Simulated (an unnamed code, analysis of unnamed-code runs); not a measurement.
# H_S in MgS (Fm-3m): charge-transition levels and formation energies

Wanted: the transition levels of a hydrogen on a lattice site in MgS (Fm-3m), from a cell of 64 host atoms with 1 S taken out and 1 H put in.

Calculated with the unnamed code; place-levels on PBE runs: charge-transition levels and formation energies with image-charge correction and potential alignment at the atomic sites.

### 1. Starting point

The cell holds 64 atoms: 32 Mg, 31 S and 1 H. Its edges and angles: a = 10.459 Å, b = 10.459 Å, c = 10.459 Å, α = 90.0°, β = 90.0°, γ = 90.0°. It derives from MgS (space group Fm-3m). Nearest the centre at fractional (0.250, 0.500, 0.500): H31 at 0.00 Å, Mg28 at 2.61 Å, Mg27 at 2.61 Å, Mg12 at 2.61 Å, Mg19 at 2.61 Å, Mg25 at 2.61 Å, Mg57 at 2.61 Å, S32 at 3.70 Å.

As a file:

```xyz
64
Lattice="10.4588 0.0000 0.0000 0.0000 10.4588 0.0000 0.0000 0.0000 10.4588" Properties=species:S:1:pos:R:3 pbc="T T T"
Mg    0.0000    0.0000    0.0000
Mg    0.0000    2.6147    2.6147
Mg    2.6147    0.0000    2.6147
Mg    2.6147    2.6147    0.0000
S     0.0000    0.0000    2.6147
S     0.0000    2.6147    0.0000
S     2.6147    0.0000    0.0000
S     2.6147    2.6147    2.6147
Mg    0.0000    0.0000    5.2294
Mg    0.0000    2.6147    7.8441
Mg    2.6147    0.0000    7.8441
Mg    2.6147    2.6147    5.2294
S     0.0000    0.0000    7.8441
S     0.0000    2.6147    5.2294
S     2.6147    0.0000    5.2294
S     2.6147    2.6147    7.8441
Mg    0.0000    5.2294    0.0000
Mg    0.0000    7.8441    2.6147
Mg    2.6147    5.2294    2.6147
Mg    2.6147    7.8441    0.0000
S     0.0000    5.2294    2.6147
S     0.0000    7.8441    0.0000
S     2.6147    5.2294    0.0000
S     2.6147    7.8441    2.6147
Mg    0.0000    5.2294    5.2294
Mg    0.0000    7.8441    7.8441
Mg    2.6147    5.2294    7.8441
Mg    2.6147    7.8441    5.2294
S     0.0000    5.2294    7.8441
S     0.0000    7.8441    5.2294
H     2.6147    5.2294    5.2294
S     2.6147    7.8441    7.8441
Mg    5.2294    0.0000    0.0000
Mg    5.2294    2.6147    2.6147
Mg    7.8441    0.0000    2.6147
Mg    7.8441    2.6147    0.0000
S     5.2294    0.0000    2.6147
S     5.2294    2.6147    0.0000
S     7.8441    0.0000    0.0000
S     7.8441    2.6147    2.6147
Mg    5.2294    0.0000    5.2294
Mg    5.2294    2.6147    7.8441
Mg    7.8441    0.0000    7.8441
Mg    7.8441    2.6147    5.2294
S     5.2294    0.0000    7.8441
S     5.2294    2.6147    5.2294
S     7.8441    0.0000    5.2294
S     7.8441    2.6147    7.8441
Mg    5.2294    5.2294    0.0000
Mg    5.2294    7.8441    2.6147
Mg    7.8441    5.2294    2.6147
Mg    7.8441    7.8441    0.0000
S     5.2294    5.2294    2.6147
S     5.2294    7.8441    0.0000
S     7.8441    5.2294    0.0000
S     7.8441    7.8441    2.6147
Mg    5.2294    5.2294    5.2294
Mg    5.2294    7.8441    7.8441
Mg    7.8441    5.2294    7.8441
Mg    7.8441    7.8441    5.2294
S     5.2294    5.2294    7.8441
S     5.2294    7.8441    5.2294
S     7.8441    5.2294    5.2294
S     7.8441    7.8441    7.8441
```

The host's dielectric constants go in as inputs: 5.41 for the electrons alone, 16.34 with the ions, from a response run on this crystal (DFPT, PBE) at that run's own cell.

The cell's shortest repeat is 10.5 Å.

### 2. Charge states

A transition level is the Fermi level at which two charge states cost the same, so each charge needs its own total energy, at its own relaxed structure.

Random displacements of about 0.05 Å break the site symmetry at the start, so that the relaxation can reach a distorted minimum if there is one. Forces are taken at the zone centre alone. The cell holds 1 electron fewer than the neutral one, with a uniform background that keeps it neutral on the whole.

The sampling was tested on the host first: at the k-points planned (1x1x1 Gamma-centred) its energy lies 0.023 eV an atom from the dense-mesh value, so the final energies take a denser sampling.

One state's input; the others differ in charge, spin, start and seed, and in occupations where the table says so.

The input, qp1.relax_smeared/input.yaml:

```yaml
crystal:
  lattice:
    - [5.22942281, 0.0, 0.0]
    - [0.0, 5.22942281, 0.0]
    - [0.0, 0.0, 5.22942281]
  atoms:
    - { symbol: Mg, position: [0.0, 0.0, 0.0] }
    - { symbol: Mg, position: [0.0, 0.5, 0.5] }
    - { symbol: Mg, position: [0.5, 0.0, 0.5] }
    - { symbol: Mg, position: [0.5, 0.5, 0.0] }
    - { symbol: S, position: [0.0, 0.0, 0.5] }
    - { symbol: S, position: [0.0, 0.5, 0.0] }
    - { symbol: S, position: [0.5, 0.0, 0.0] }
    - { symbol: S, position: [0.5, 0.5, 0.5] }
  supercell: [2, 2, 2]
  defects: [{ substitution: { at: 30, symbol: H } }]
total_charge: 1
basis:
  ecutwfc: 420
  xc_grid: 2
hamiltonian:
  xc: pbe
kpoints:
  mp_grid: { grid: [1, 1, 1] }
scf:
  occupations: { method: fermi_dirac, width: 0.01 }
  max_iter: 60
output:
  forces: true
  charged_corrections: { epsilon: 5.41, static_epsilon: 16.34 }
relax:
  f_tol: 0.01
  max_steps: 80
  random_displacement: { amplitude: 0.05, seed: 3988 }
checkpoint:
  write: "../qp1.relax_smeared.run"
  compress: false
  write_wavefunctions: true
  write_every: 100000
```

Command:

```sh
$ dft run input.yaml --threads 4 --pin off --max-ram 14131MiB --backend cpu --events-out ev --progress --plain --runs-dir out
```

The relaxed structure is kept and the sampling changed to a 2×2×2 shifted mesh.

The run of this state that the levels use, under PBE:

The input, qp1.point/input.yaml:

```yaml
crystal:
  checkpoint: "../qp1.relax_smeared.run"
  host: checkpoint
total_charge: 1
basis:
  ecutwfc: 420
  xc_grid: 2
hamiltonian:
  xc: pbe
kpoints:
  mp_grid: { grid: [2, 2, 2], shift: [0.5, 0.5, 0.5] }
scf:
  occupations: { method: fermi_dirac, width: 0.01 }
  max_iter: 60
output:
  forces: true
  eigenvalues: true
  charged_corrections:
    epsilon: 5.41
    static_epsilon: 16.34
    defect_position: [0.25, 0.5, 0.5]
  eigenstates: { localisation: true }
  populations: true
  band_densities: [{ bands: [v1, v1] }, { bands: [c1, c1] }]
  write_density: true
  write_potential: true
  volumetric_format: npy
checkpoint:
  read: "../qp1.relax_smeared.run"
  write: "../qp1.point.run"
  compress: false
  write_wavefunctions: false
  write_every: 100000
```

Relaxations under PBE at the zone centre alone; times on 4 threads of Arm Neoverse N1, shared host:

```csv
charge,moment (μB),occupations,outcome,steps,largest displacement against the far atoms (Å),time
+1,0,fermi-dirac,converged,13,0.42,2.4 min
0,1,fermi-dirac,converged,10,0.44,3.6 min
```

Single points under PBE at a 2×2×2 shifted mesh; times on 4 threads of Arm Neoverse N1, shared host:

```csv
charge,moment (μB),occupations,outcome,time
+1,0,fermi-dirac,converged,3.3 min
0,1,fermi-dirac,converged,8.1 min
```

Distances (Å) from H31 to the nearest atoms after relaxation with PBE:

| charge | moment (μB) | 1. | 2. | 3. | 4. | 5. | 6. |
| --- | --- | --- | --- | --- | --- | --- | --- |
| 0 | 1 | Mg 2.31 | Mg 2.31 | Mg 2.33 | Mg 3.07 | Mg 3.08 | Mg 3.08 |
| +1 | 0 | Mg 2.32 | Mg 2.32 | Mg 2.33 | Mg 3.06 | Mg 3.06 | Mg 3.06 |

### 3. place-levels, PBE

A charged cell interacts with its images and the background, and its potential has another zero than the host's. place-levels removes the first by a point-charge model, screened by the static dielectric constant since the ions have relaxed around the charge, and the second by comparing potentials at atoms far from the defect.

The host is a run of the defect-free crystal in the same cutoffs, grids and k-points, so that basis and sampling errors cancel in part in the differences. The host is run in a cell of 8 atoms on a matching mesh. Its band edges are searched through the zone by a band path, so the gap is smaller than, or equal to, that on the mesh. Chemical potentials are energies per atom of S (S12 rings, Pnnm, not the stable S8 form) and H (H2 molecule), run with the same functional and cutoff.

The input, levels.point.yaml:

```yaml
host:
  run: host.point.run
states: [qp1.point.run, q0_M1.point.run]
geometry_from:
  qp1.point.run: qp1.relax_smeared.run
  q0_M1.point.run: q0_M1.relax_smeared.run
chemical_potentials:
  S:
    energy: -902.046358
    dataset: "<sha256 of the dataset>"
  H:
    energy: -15.87217
    dataset: "<sha256 of the dataset>"
epsilon: 5.41
static_epsilon: 16.34
vertical:
  - { from: qp1.point.run, to: qp1.point_neutral.run }
```

Command:

```sh
$ dft place-levels levels.point.yaml -- --threads 4 --pin off --max-ram 14131MiB
```

Numbers of over 12 decimals in the logs are rounded to 6 here.

Output:

```text
[... repeated set-up lines and file paths are left out, and long positions are rounded to six places ...]
(+1/0) 2.775 eV above the valence edge (+3.212 eV without the band-filling correction), in the conduction band
formation energy of charge +1: +1.428 eV with the Fermi level at the valence edge
formation energy of charge 0: +4.203 eV with the Fermi level at the valence edge
vertical +1 to 0: no energy, since no alignment is typed
  the change from vertical[0].from (qp1.point.run) to vertical[0].to (qp1.point_neutral.run): by its potential at epsilon 5.41 it stands at 0.305 0.555 0.555, with an rms radius of about 6.1 Å (3.5 3.5 3.5 Å across the planes of the cell's vectors); [...]
  edges by pbe, gap 2.758 eV; the host is sampled to repeats of 29.58 Å
  the defect's cells are sampled to repeats of 29.58 Å, like sampling
  charge +1: -89638.5760 eV with its correction of -0.066 eV, at epsilon 16.34, aligned at sites: -0.1856 eV, mean over 37 atomic sites at or beyond 5.23 Å from the defect at [0.2500, 0.5000, 0.5000], with +0.000000 for the charge's moments and without [...]
  charge 0: +0.000 eV for its dipole among its images, +0.000 omitted
  states[1] (q0_M1.point.run): levels filled in part (TS 0.007 eV): its energy is of no whole electron's
  of states[0] (qp1.point.run): it parts from the run at its places by a charge that spreads by about 3.5 Å along one vector (1.8 Å or more is wide), by its potential at epsilon 5.41, taken for that of held ions (one typed too small widens it), where the cell [...]
  of states[1] (q0_M1.point.run): a band-filling correction moves a carrier to the host's band edge, which changes its energy by -0.438 eV
  of vertical[0].from (qp1.point.run): it parts from the run at its places by a charge that spreads by about 3.5 Å along one vector (1.8 Å or more is wide), by its potential at epsilon 5.41, taken for that of held ions (one typed too small widens it), where [...]
  vertical[0].to (qp1.point_neutral.run): levels filled in part (TS 0.007 eV): its energy is of no whole electron's
```

Wall time 0.37 s (4 threads of Arm Neoverse N1, shared host).

Levels between the charges placed, in eV above the valence top:

|  | gap (eV) | (+1/0) |
| --- | --- | --- |
| PBE | 2.76 | 2.77 |

Corrections by state:

```
charge  moment (μB)  image terms and alignment (eV)  band filling (eV)  ε used  over the lowest of its charge, as the program ranks them, band filling apart (eV)
    +1          0.0                          -0.066                  -   16.34                                                                              0.000
     0          1.0                           0.000             -0.438       -                                                                              0.000
```

The charged structures listed were also run neutral, and place-levels reads from each pair, by the potential or the spins, how wide the charge is by which they differ; that can be the carrier of either run.

```
charge  rms radius (Å)  spread where it is widest against the cell (Å)  wide from (Å)  reading
    +1             6.1                                            3.53           1.81     wide
```

The neutral runs of these pairs need not share the spin of the lowest neutral state, and very wide values only mean spread over the cell.

From the program's caveats on the states, each cut to its opening words:

- charge +1: it parts from the run at its places by a charge that spreads by about 3.5 Å along one vector (1.8 Å or more is wide), by its potential at epsilon 5.41, taken [...]
- charge 0 (1 μB): a band-filling correction moves a carrier to the host's band edge, which changes its energy by -0.438 eV

Formation energies (eV), elemental references (Δμ(S) = 0.00 eV, Δμ(H) = 0.00 eV):

```
charge  Fermi level at the valence top  at the conduction bottom
    +1                            1.43                      4.19
     0                            4.20                      4.20
```

### 4. Effect of the sampling

The relaxations' own energies give the levels at their sampling, for comparison.

The input, levels.relax_mesh.yaml:

```yaml
host:
  run: host.relax.run
states: [qp1.relax_smeared.run, q0_M1.relax_smeared.run]
chemical_potentials:
  S:
    energy: -902.046358
    dataset: "<sha256 of the dataset>"
  H:
    energy: -15.87217
    dataset: "<sha256 of the dataset>"
```

Command:

```sh
$ dft place-levels levels.relax_mesh.yaml -- --threads 4 --pin off --max-ram 14131MiB
```

Output:

```text
(+1/0) 2.675 eV above the valence edge, 0.059 eV under the conduction edge
formation energy of charge +1: +1.164 eV with the Fermi level at the valence edge
formation energy of charge 0: +3.839 eV with the Fermi level at the valence edge
  edges by pbe, gap 2.734 eV; the host is sampled to repeats of 10.46 Å
[... the lines on each state left out ...]
```

Run time: 0.15 s. Hardware: 4 threads.

Levels between neighbouring charges, in eV above the valence top:

```
                       gap (eV)  (+1/0)
the zone centre alone      2.73    2.67
 a 2×2×2 shifted mesh      2.76    2.77
```

Going from the zone centre alone to a 2×2×2 shifted mesh moves formation energies against the elements by up to 0.36 eV; band-filling terms, which differ between samplings, are in these energies.

### 5. Results

```json
{"gap of the host": "2.76 eV (PBE)", "level (plus 1/0)": "2.77 eV above the valence top, past the conduction bottom (3.21 eV above the valence top without the band-filling term)", "lowest of the charges placed, just above the valence top (0.02 eV)": "+1", "lowest of the charges placed, just below the conduction bottom (0.02 eV)": "+1", "lowest formation energy at mid-gap of the charges run, elemental references": "2.81 eV"}
```

**Reading.** Of the charges placed (0 and +1), +1 is the lowest from 0.02 eV above the valence top to 0.02 eV below the conduction bottom, a gap of 2.76 eV. Charges above +1 and below 0 were not placed, so these runs say nothing of levels that involve them. States placed: +1 at 0 μB; 0 at 1 μB. Other spin states or structures, where not listed, weren't placed. The program finds carriers beyond a band edge of the host and adds a band-filling term at charge 0 (-0.44 eV); steps to such a charge show no bound level, and a defect level inside a band would be read the same way. H is taken at its element; compounds, which aren't counted here, bound the chemical potentials and would shift these formation energies. Going from the zone centre alone to a 2×2×2 shifted mesh moves formation energies against the elements by up to 0.36 eV; band-filling terms, which differ between samplings, are in these energies. What this leaves open: PBE makes the gap too small and tends to spread out bound carriers; force components of up to 0.12 eV/Å remain in a run at the final settings.

[Logs are printed without paths, hosts, clocks, repeated set-up lines and the standing remarks that a program may print on its own settings, such as how far it seeks lower states.]

[Hosts, paths, dates, database ids (printed as entryN), source tags and the programs' standing remarks are cut or masked in the printed files.]

[Where a table of states has a column of steps, it counts the stored structures, which are thinned; the runs took as many ionic steps or more.]

[A defect's name tells the site on which it was built; relaxed atoms can leave that site.]

[For some hosts the program warned that the k-mesh of the response run may be too coarse for force constants and the static dielectric constant; such warnings are not shown here.]
